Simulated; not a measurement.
```
SnTeS (model structure) sheet: optical absorption
1.0
     3.89018    0.00000    0.00000
    -1.94509    3.36900    0.00000
     0.00000    0.00000   30.14061
Te Sn S
1 1 1
Direct
  0.00000 0.00000 0.37286
  0.33333 0.66667 0.30953
  0.66667 0.33333 0.26240
# method: DFT, PBE, plane-wave PAW, default files, scalar-relativistic, independent-particle optical response without local fields (and 2 further levels or steps)
# program: unnamed code
# settings of one run: response mesh 18×18×1, line width 0.05 eV, carrier damping 0.1 eV, cutoff 420 eV, Fermi-Dirac occupations, smearing width 0.05 eV, geometry relaxed
# cost: 3 runs, 2 min in all on 4 threads of AMD EPYC 7R13 (Zen 3), shared host (the runs of this entry)
# notes: Values taken over the cell’s volume include its vacuum. The program’s warnings: optics band completion and optics on partly filled bands. The Fermi-Dirac width of 0.05 eV acts as an electron temperature of 580 K in the carriers’ term. The carriers’ damping of 0.1 eV is typed, not computed; it shapes the response at the lowest energies. Spin-orbit coupling is left out although heavy atoms are present.
# gap on the path: 0 eV
# strongest absorbance peak: 5.61 eV
# peak absorbance: 21.8 %
```

[Logs are printed without paths, hosts, clocks, repeated set-up lines and the standing remarks that a program may print on its own settings, such as how far it seeks lower states.]

[Hosts, paths, dates, database ids (printed as entryN), source tags and the programs' standing remarks are cut or masked in the printed files.]
